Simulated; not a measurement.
Planning a run of the program on Si2N2O (Sinoite). The input:

```yaml
crystal:
  lattice:
    - [4.4345, -2.7465, 0.0]
    - [4.4345, 2.7465, 0.0]
    - [0.0, 0.0, 4.849]
  atoms:
    - { symbol: Si, position: [0.0268637667, 0.3273850703, 0.2756089553] }
    - { symbol: Si, position: [0.9731362333, 0.6726149297, 0.7756089553] }
    - { symbol: Si, position: [0.6726149297, 0.9731362333, 0.2756089553] }
    - { symbol: Si, position: [0.3273850703, 0.0268637667, 0.7756089553] }
    - { symbol: "N", position: [0.0959594669, 0.3430010005, 0.6197741386] }
    - { symbol: "N", position: [0.9040405331, 0.6569989995, 0.1197741386] }
    - { symbol: "N", position: [0.6569989995, 0.9040405331, 0.6197741386] }
    - { symbol: "N", position: [0.3430010005, 0.0959594669, 0.1197741386] }
    - { symbol: O, position: [0.7922063002, 0.2077936998, 0.2252338121] }
    - { symbol: O, position: [0.2077936998, 0.7922063002, 0.7252338121] }
kpoints:
  mp_grid: { grid: [4, 4, 4] }
hamiltonian:
  xc: lda
  pseudopotentials: { kind: paw, source: dft }
scf:
  occupations: { method: fixed }
gw:
  n_empty_bands: 301
  ecut_chi: 108
  qp_bands: [v3, c3]
  qp_kpoints: band_edges
  screening: { model: contour_deformation }
```

```sh
dft run input.yaml --threads 3 --pin off --max-ram 92160MiB --backend cuda --events-out ev --progress --plain --runs-dir out --devices 1 --max-vram 13GiB
```

Estimate wall time and host memory on 1 × NVIDIA H100 80GB HBM3 (shared by 6 runs) with 3 threads of AMD EPYC 7R13 (Zen 3), shared host.

It took 74 s; on shared hardware allow 37 s to 2.5 min. Peak host memory was 2.4 GiB. The sizes that set the cost: 7583 plane waves a state, 21 irreducible k points, 325 bands summed, 291 plane waves in the screening and 9 SCF cycles.

The screening grows as filled bands × empty bands × pairs of k points, times the square of the screening basis for the matrix.

[Paths, hosts, dates, memory and timing lines, banners, echoed tables and standing remarks are left out of the program output.]

[Logs are printed without paths, hosts, clocks, repeated set-up lines and the standing remarks that a program may print on its own settings, such as how far it seeks lower states.]

[Runs of the session that timed out or met a known fault of the program may be left out.]

[Cells called generated may have been cut or substituted from an entry of the Crystallography Open Database or the Materials Project.]

[Hosts, paths, dates, database ids (printed as entryN), source tags and the programs' standing remarks are cut or masked in the printed files.]
